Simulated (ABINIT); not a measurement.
# FeS2 (Marcasite): a self-consistent loop beyond G0W0, cycle by cycle, part 3 of 3

How far does self-consistency move the gap of FeS2 (Marcasite)?

ABINIT 10.8.3; PBE and many-body steps on it, plane waves. Known limits of the many-body steps: not at the basis limit; no spin polarisation; d states lean on the start; coarse k mesh.

So far. Step 7 (evGW0, cycle 3): Against the cycle before, the gap moves by −0.007 eV. Step 10 (evGW, cycle 1): Against G0W0 in ABINIT (4×2×4 mesh, 85 bands, screening to 103.4 eV, Godby-Needs plasmon pole), the gap moves by −0.170 eV.

The database entry behind the starting cell differs from later determinations by our own check (an axis about 0.6 % short against later determinations), so it need not match the best structure at ambient conditions.

## (12) Screening, 4×2×4 mesh, 85 bands, screening to 103.4 eV

This step: RPA screening on PBE from quasiparticle energies, plane waves, norm-conserving pseudopotentials.

run.abi

```
acell 3*1.0 Angstrom
rprim 
  4.440000000000 0.000000000000 0.000000000000
  0.000000000000 5.390000000000 0.000000000000
  0.000000000000 0.000000000000 3.370000000000
ntypat 2
znucl 26 16
natom 6
typat 1 1 2 2 2 2
xred 
  0.000000000000 0.000000000000 0.000000000000
  0.500000000000 0.500000000000 0.500000000000
  0.203000000000 0.375000000000 0.000000000000
  0.297000000000 0.875000000000 0.500000000000
  0.797000000000 0.625000000000 0.000000000000
  0.703000000000 0.125000000000 0.500000000000
pp_dirpath "pseudos"
pseudos "Fe.upf, S.upf"
ecut 41
ngkpt 4 2 4
nshiftk 1
shiftk 0 0 0
kptopt 1
chksymbreak 0
istwfk *1
occopt 1
irdwfk 1
optdriver 3
nband 85
ecuteps 3.8
inclvkb 2
awtr 1
symchi 1
irdqps 1
gwcalctyp 10
nqptdm 17
qptdm 
  0.2500000000 0.0000000000 0.0000000000
  0.5000000000 0.0000000000 0.0000000000
  0.0000000000 0.5000000000 0.0000000000
  0.2500000000 0.5000000000 0.0000000000
  0.5000000000 0.5000000000 0.0000000000
  0.0000000000 0.0000000000 0.2500000000
  0.2500000000 0.0000000000 0.2500000000
  0.5000000000 0.0000000000 0.2500000000
  0.0000000000 0.5000000000 0.2500000000
  0.2500000000 0.5000000000 0.2500000000
  0.5000000000 0.5000000000 0.2500000000
  0.0000000000 0.0000000000 0.5000000000
  0.2500000000 0.0000000000 0.5000000000
  0.5000000000 0.0000000000 0.5000000000
  0.0000000000 0.5000000000 0.5000000000
  0.2500000000 0.5000000000 0.5000000000
  0.5000000000 0.5000000000 0.5000000000
indata_prefix "in"
outdata_prefix "out"
tmpdata_prefix "tmp"
```

mrgscr.stdin

```
2
merged
q0_SCR
out_SCR
1
```

Started as:

```
> OMP_NUM_THREADS=1 mpirun -n 4 abinit run.abi > log; mrgscr < mrgscr.stdin
```

Numbers of over 12 decimals in the logs are rounded to 6 here.

Output:

```text
.Version 10.8.3 of ABINIT. v10.8.2 released Aug 2026.

 Symmetries : space group Pn n m (# 58); Bravais oP (primitive ortho.)
[... echo of the input left out ...]
== DATASET  1 ==================================================================
-   mpi_nproc: 4, omp_nthreads: 1 (-1 if OMP is not activated)

--- !DatasetInfo
iteration_state: {dtset: 1, }
dimensions: {natom: 6, nkpt: 18, mband: 85, nsppol: 1, nspinor: 1, nspden: 1, mpw: 6852, }
cutoff_energies: {ecut:  41.0, pawecutdg:  -1.0, }
[...]
q-point number  1        q = ( 0.250000, 0.000000, 0.000000) [r.l.u.]
--------------------------------------------------------------------------------
[... chi0 elements left out ...]
  Average fulfillment of the sum rule on Im[epsilon] for q-point    2 :     52.84  [%]

--------------------------------------------------------------------------------
  q-point number  2        q = ( 0.500000, 0.000000, 0.000000) [r.l.u.]
--------------------------------------------------------------------------------
[... chi0 elements left out ...]
  Average fulfillment of the sum rule on Im[epsilon] for q-point    3 :     47.25  [%]

 [... 15 further q-points ...]
```

Wall time 90 s (4 MPI ranks of Arm Neoverse V1, shared host); peak memory 2 GiB; 6 min of CPU time.

Numbers from this step:

```yaml
plasma_frequency: 30.94 eV
plane_waves_in_the_screening_matrix: 191
```

This screening reads the quasiparticle levels of the cycle before.

## (13) evGW, cycle 2

This step: evGW on PBE, plane waves, norm-conserving pseudopotentials.

Changes to run.abi since step 12:

```diff
@@ -27,12 +27,10 @@
 irdwfk 1
-optdriver 3
+optdriver 4
 nband 85
-ecuteps 3.8
-inclvkb 2
-awtr 1
-symchi 1
-irdqps 1
 gwcalctyp 10
-nqptdm 17
-qptdm 
+ecutsigx 41
+symsigma 1
+nkptgw 18
+kptgw 
+  0.0000000000 0.0000000000 0.0000000000
   0.2500000000 0.0000000000 0.0000000000
@@ -54,2 +52,25 @@
   0.5000000000 0.5000000000 0.5000000000
+bdgw 
+  13 36
+  13 36
+  13 36
+  13 36
+  13 36
+  13 36
+  13 36
+  13 36
+  13 36
+  13 36
+  13 36
+  13 36
+  13 36
+  13 36
+  13 36
+  13 36
+  13 36
+  13 36
+ecuteps 3.8
+irdscr 1
+ppmodel 1
+irdqps 1
 indata_prefix "in"
```

Started as:

```
> OMP_NUM_THREADS=1 mpirun -n 4 abinit run.abi > log
```

Output:

```text
.Version 10.8.3 of ABINIT. v10.8.2 released Aug 2026.

 Symmetries : space group Pn n m (# 58); Bravais oP (primitive ortho.)
[... echo of the input left out ...]
== DATASET  1 ==================================================================
-   mpi_nproc: 4, omp_nthreads: 1 (-1 if OMP is not activated)

--- !DatasetInfo
iteration_state: {dtset: 1, }
dimensions: {natom: 6, nkpt: 18, mband: 85, nsppol: 1, nspinor: 1, nspden: 1, mpw: 6852, }
cutoff_energies: {ecut:  41.0, pawecutdg:  -1.0, }
[...]
.  kptgw no:  3; Maximum DeltaE = (  -0.001   0.000) for band index:  1
[...]
.  kptgw no: 17; Maximum DeltaE = (  -0.003   0.001) for band index:  2
.  kptgw no: 18; Maximum DeltaE = (  -0.002   0.000) for band index:  2

== END DATASET(S) ==============================================================
================================================================================

 -outvars: echo values of variables after computation  --------
           etotal      0.0000000000E+00
            nband          85
             nkpt          18
          spgroup          58
 [... the other variables as echoed above ...]

 Calculation completed.
```

The job ended after 8.9 min (4 MPI ranks; peak memory 4.5 GiB; 36 min of CPU time).

Numbers from this step:

- quasiparticle gap on the mesh: 0.4800 eV
- gap of the density functional on the mesh: 0.8286 eV
- k of the valence top: 0.25, 0, 0.25
- k of the conduction bottom: 0, 0, 0
- least direct quasiparticle gap on the computed points: 0.8860 eV

Against the cycle before, the gap moves by +0.002 eV.

## (14) The runs together

Times are wall times on 4 MPI ranks of Arm Neoverse V1, shared host, good to a factor of about two. A run's time includes the screening step that it read.

```
           run   mesh  bands  screening cutoff (eV)  DFT gap (eV)  gap on the mesh (eV)  direct (eV)  ε∞ used     time
          G0W0  4×2×4     85                  103.4         0.829                 0.648        1.056    19.45  2.6 min
evGW0, cycle 1  4×2×4     85                  103.4         0.829                 0.388        0.759    19.45   11 min
evGW0, cycle 2  4×2×4     85                  103.4         0.829                 0.461        0.889    19.45   11 min
evGW0, cycle 3  4×2×4     85                  103.4         0.829                 0.454        0.862    19.45   11 min
 evGW, cycle 1  4×2×4     85                  103.4         0.829                 0.478        0.887    19.22   11 min
 evGW, cycle 2  4×2×4     85                  103.4         0.829                 0.480        0.886    19.06   11 min
```

## (15) Results

| Quantity | Value |
| --- | --- |
| G0W0 | 0.648 eV |
| evGW0, cycle 1 | 0.388 eV |
| evGW0, cycle 2 | 0.461 eV |
| evGW0, cycle 3 | 0.454 eV |
| evGW, cycle 1 | 0.478 eV |
| evGW, cycle 2 | 0.480 eV |
| known limits | not at the basis limit; no spin polarisation; d states lean on the start; coarse k mesh |

What this shows: Only the bands that the input lists are updated; the others, empty or deep, keep the functional's energies or take a rigid shift. The evGW loop starts from the last levels of evGW0, so its cycles and time come on top of those. evGW0 ends at 0.45 eV, −0.19 eV from G0W0, after 3 cycles that took 27 min beside the first screening; the last moved the gap by 0.007 eV. evGW ends at 0.48 eV, −0.17 eV from G0W0, after 2 cycles that took 23 min beside the first screening; the last moved the gap by 0.002 eV. Bands and cutoff are finite, so the gap is not at the basis limit. The miss can reach some tenths of an eV and take either sign; the mesh is an error of its own. The 4×2×4 mesh is coarse for this cell, which bears on the long-range parts of exchange and screening. In the updated screening the q = 0 part is built from Kohn-Sham bands under a rigid shift, the other q from the quasiparticle levels. The runs have no spin polarisation. For a closed low-spin shell that is the natural state; where a d or f shell is open it is a constraint, and the gap is then not the crystal's own. With d states at the gap, one-shot GW leans hard on its start.

[Paths, hosts, dates, memory and timing lines, banners, echoed tables and standing remarks are left out of the program output.]

[Logs are printed without paths, hosts, clocks, repeated set-up lines and the standing remarks that a program may print on its own settings, such as how far it seeks lower states.]

[Runs of the session that timed out or met a known fault of the program may be left out.]

[Hosts, paths, dates, database ids (printed as entryN), source tags and the programs' standing remarks are cut or masked in the printed files.]

[G0W0 gaps are taken among the corrected bands and points alone; a level outside them can change the order at an edge.]

[Where the unnamed code stands beside ABINIT at settings called matched, ABINIT's density can come from a denser mesh and the files from another edition; pairs whose starting gaps differed by over 0.03 eV were left out, so agreement reads better than it is.]
